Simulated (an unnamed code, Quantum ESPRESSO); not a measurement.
# Polarisability and absorbance of two-dimensional MgBr2 (model structure)

A sheet has no bulk dielectric constant, so the results for MgBr2 (model structure) are given per area. The cell was made here by substitution or stacking, whether or not such a phase is known. The cell is first relaxed with the unnamed code.

Main program and level: Quantum ESPRESSO 7.5; DFT, PBE, plane waves with norm-conserving potentials (PseudoDojo), scalar-relativistic, independent-particle optical response without local fields and without the non-local commutator.

Most raw output is cut from this account.

## Step 1: Starting point

The cell holds 3 atoms: 2 Br and 1 Mg. Cell: a = 3.893 Å, b = 3.893 Å, c = 29.846 Å, α = 90.0°, β = 90.0°, γ = 60.0°. All Mn replaced by Mg in a single layer of MnBr2. Vacuum lies along c. The height across the vacuum is the one that the program set for its solve, not the one typed.

## Step 2: Relaxation

The structure was built or cut out here, so it is relaxed before any spectrum is computed.

This step: DFT, PBE, plane-wave PAW, default files, scalar-relativistic, relaxation (unnamed code).

File input.yaml:

```yaml
crystal:
  lattice:
    - [3.8929017874, 2.9e-09, 0.0]
    - [1.9464508912, 3.3713518437, 0.0]
    - [0.0, 0.0, 19.00877751]
  atoms:
    - { symbol: Br, position: [0.6666666667, 0.6666666667, 0.42048234] }
    - { symbol: Br, position: [0.3333333333, 0.3333333333, 0.57951766] }
    - { symbol: Mg, position: [0.0, 0.0, 0.5] }
  periodic: [true, true, false]
kpoints:
  mp_grid: { grid: [7, 7, 1] }
scf:
  occupations: { method: fermi_dirac, width: 0.05 }
hamiltonian:
  xc: pbe
output:
  forces: true
  stress: true
relax:
  f_tol: 0.02
  max_steps: 50
  cell: {}
```

On the command line:

```sh
$ dft run input.yaml --threads 4 --pin off --max-ram 8192MiB --backend cpu --events-out ev --progress --plain --runs-dir out
```

Elapsed: 3.4 s, on 4 threads of Arm Neoverse V2, shared host; peak memory 0.54 GiB.

With the open boundary the program solves in a cell lengthened to 29.8 Å along the normal; volumes below are of that cell.

Step by step:

```tsv
step	energy less that of the first step (eV)	largest force component (eV/Å)	volume (Å³)
1	0.0000	0.0451	391.71
2	-0.0002	0.0395	391.10
3	-0.0006	0.0020	390.54
4	-0.0006	0.0020	389.96
5*	-0.0006	0.0020	389.96
```

Relaxation steps marked * repeat the geometry before them on a plane-wave basis chosen anew for their cell, so energy and pressure can jump there.

The run keeps the 12 symmetry operations that it works with, so distortions that break them were not tested.

```tsv
cell as run	before	after	change
a (Å)	3.893	3.884	-0.2 %
b (Å)	3.893	3.884	-0.2 %
```

Final coordinates:

```xyz
3
Lattice="3.8842 0.0000 0.0000 1.9421 3.3638 0.0000 0.0000 0.0000 29.8461" Properties=species:S:1:pos:R:3
Br    3.8842    2.2425    7.9974
Br    1.9421    1.1213   11.0113
Mg    0.0000    0.0000    9.5044
```

The relaxation ends with a largest force component of 0.0020 eV/Å.

## Step 3: Ground state

First the ground state: is it a metal or has it a gap?

This step: DFT, PBE, plane waves with norm-conserving potentials (PseudoDojo), scalar-relativistic, ground state (Quantum ESPRESSO 7.5).

The cell differs from the one that the last finished run ended in (c 29.846 → 19.009 Å).

File scf.in:

```
&control
  calculation = 'scf'
  prefix = 'x'
  outdir = './tmp'
  pseudo_dir = './'
  verbosity = 'high'
/
&system
  ibrav = 0
  nat = 3
  ntyp = 2
  ecutwfc = 90
  occupations = 'smearing'
  smearing = 'fd'
  degauss = 0.003675
  nbnd = 16
/
&electrons
  conv_thr = 1e-09
  electron_maxstep = 100
/
ATOMIC_SPECIES
  Br 1.0 Br.upf
  Mg 1.0 Mg.upf
CELL_PARAMETERS angstrom
  3.884186742236 0.000000002893 0.000000000000
  1.942093368612 3.363804393266 0.000000000000
  0.000000000000 0.000000000000 19.008777510000
ATOMIC_POSITIONS crystal
  Br 0.666666666667 0.666666666667 0.420724044800
  Br 0.333333333333 0.333333333333 0.579275955200
  Mg 1.000000000000 1.000000000000 0.500000000000
K_POINTS automatic
  7 7 1 0 0 0
```

On the command line:

```sh
$ mpirun -n 4 pw.x -nk 4 -in scf.in
```

This step gave:

| Quantity | Value |
| --- | --- |
| total energy | -182.1 Ry |
| gap on the k-mesh | 4.761 eV |
| direct gap on the mesh | 4.761 eV |

There is a gap, 4.76 eV on this mesh (points off the mesh can give less), so no carriers' term is needed.

## Step 4: Ground state with the final occupations

The ground state once more, with the occupations that the first run showed to fit.

Changes to scf.in since step 3:

```diff
@@ -12,6 +12,3 @@
   ecutwfc = 90
-  occupations = 'smearing'
-  smearing = 'fd'
-  degauss = 0.003675
-  nbnd = 16
+  occupations = 'fixed'
 /
```

On the command line:

```sh
$ mpirun -n 4 pw.x -nk 4 -in scf.in
```

## Step 5: Bands on the whole mesh, 17×17×1

The response needs many more empty bands than the density does.

This step: DFT, PBE, plane waves with norm-conserving potentials (PseudoDojo), scalar-relativistic, bands at fixed density (Quantum ESPRESSO 7.5).

nscf.in, as its differences from scf.in of step 4:

```diff
@@ -1,3 +1,3 @@
 &control
-  calculation = 'scf'
+  calculation = 'nscf'
   prefix = 'x'
@@ -5,3 +5,2 @@
   pseudo_dir = './'
-  verbosity = 'high'
 /
@@ -13,2 +12,5 @@
   occupations = 'fixed'
+  nbnd = 46
+  nosym = .true.
+  noinv = .true.
 /
@@ -17,2 +19,3 @@
   electron_maxstep = 100
+  diago_full_acc = .true.
 /
@@ -30,2 +33,2 @@
 K_POINTS automatic
-  7 7 1 0 0 0
+  17 17 1 0 0 0
```

On the command line:

```sh
$ mpirun -n 4 pw.x -nk 4 -in nscf.in
```

## Step 6: Dielectric function

The spectrum is a sum over vertical transitions between filled and empty bands at the fixed density, so many empty bands are needed.

This step: DFT, PBE, plane waves with norm-conserving potentials (PseudoDojo), scalar-relativistic, independent-particle optical response without local fields and without the non-local commutator (Quantum ESPRESSO 7.5).

File epsilon.in:

```
&inputpp
  prefix = 'x'
  outdir = './tmp'
  calculation = 'eps'
/
&energy_grid
  smeartype = 'gauss'
  intersmear = 0.2
  wmin = 0.0
  wmax = 15
  nw = 500
/
```

On the command line:

```sh
$ mpirun -n 4 epsilon.x -nk 4 -in epsilon.in
```

Read-outs, printed or worked out from the files:

```
static polarisability along x : 1.370 Å
strongest absorbance peak     : 9.809 eV
peak absorbance               : 17.78 %
```

The absorbance of the free sheet, E ∥ x or y has structure finer than the step of the table below, so its rows give means over 0.5 eV, whole bins alone (the curve runs from 0 to 15 eV). Peaks (eV: height): 7.18: 16.7, 9.17: 15.8, 9.80: 17.8.

Values under the direct gap are tails of Lorentzian lines. The absorbance of the free sheet, E ∥ x or y by photon energy; means over each step:

```tsv
photon energy (eV)	absorbance of the free sheet, E ∥ x or y (%)
0.5	7.8e-4
1.0	0.00302
1.5	0.00708
2.0	0.0136
2.5	0.0237
3.0	0.0397
3.5	0.0674
4.0	0.126
4.5	0.443
5.0	2.13
5.5	2.66
6.0	3.49
6.5	9.34
7.0	14.7
7.5	13.0
8.0	12.1
8.5	13.4
9.0	14.2
9.5	14.3
10.0	15.7
10.5	9.97
11.0	7.18
11.5	7.19
12.0	6.16
12.5	5.76
13.0	5.92
13.5	4.22
14.0	3.28
14.5	2.92
```

The Im polarisability per area, E ∥ x or y has structure finer than the step of the table below, so its rows give means over 0.5 eV, whole bins alone (the curve runs from 0 to 15 eV). Peaks (eV: height): 7.18: 4.43, 9.17: 3.24, 9.80: 3.51.

Values under the direct gap are tails of Lorentzian lines. Table of Im polarisability per area, E ∥ x or y by photon energy; means over each step:

```tsv
photon energy (eV)	Im polarisability per area, E ∥ x or y (Å)
0.5	0.00224
1.0	0.00463
1.5	0.00733
2.0	0.0106
2.5	0.0148
3.0	0.0207
3.5	0.0301
4.0	0.0493
4.5	0.153
5.0	0.681
5.5	0.779
6.0	0.947
6.5	2.52
7.0	3.90
7.5	3.16
8.0	2.71
8.5	2.87
9.0	2.91
9.5	2.78
10.0	2.98
10.5	1.68
11.0	1.11
11.5	1.06
12.0	0.863
12.5	0.770
13.0	0.763
13.5	0.515
14.0	0.381
14.5	0.326
```

The Re polarisability per area, E ∥ x or y by photon energy:

```tsv
photon energy (eV)	Re polarisability per area, E ∥ x or y (Å)
0.0	1.37
0.5	1.38
1.0	1.39
1.5	1.42
2.0	1.47
2.5	1.53
3.0	1.62
3.5	1.74
4.0	1.93
4.5	2.28
5.0	2.33
5.5	2.63
6.0	3.18
6.5	3.94
7.0	2.09
7.5	0.252
8.0	0.754
8.5	0.705
9.0	0.140
9.5	-0.186
10.0	-1.48
10.5	-1.81
11.0	-1.36
11.5	-1.04
12.0	-1.05
12.5	-0.893
13.0	-1.03
13.5	-0.991
14.0	-0.822
14.5	-0.665
15.0	-0.611
```

## Step 7: What came out

```yaml
static_polarisability_along_x: 1.37 Å
strongest_absorbance_peak: 9.81 eV
peak_absorbance: 17.8 %
```

At this level (PBE, independent particles) the MgBr2 sheet has a static in-plane polarisability of 1.37 Å and absorbs 0.0 % of green light at normal incidence. In the base run the highest peak of the absorbance is 17.8 % of normally incident light, at 9.81 eV (E ∥ x, up to 15 eV). Excitons and phonon-assisted transitions are missing, and so are local fields; PBE gaps are as a rule too small, which pulls the onset down and the polarisability up. epsilon.x leaves out the commutator of the non-local potential, so its intensities are off, as a rule too high. The sum runs over mesh points, so small or evenly spaced maxima can still be ripples of the mesh. In the base run the cell is 19.0 Å high, and the in-plane polarisability is (ε − 1) times that height over 4π; a run in another cell uses its own height. The mesh misses the corner K of the hexagonal zone, so gaps read from it can be too wide where band edges lie there.

[Machine, clock, banner and «Message from routine» lines are left out of the logs.]

[Logs are printed without paths, hosts, clocks, repeated set-up lines and the standing remarks that a program may print on its own settings, such as how far it seeks lower states.]

[Hosts, paths, dates, database ids (printed as entryN), source tags and the programs' standing remarks are cut or masked in the printed files.]
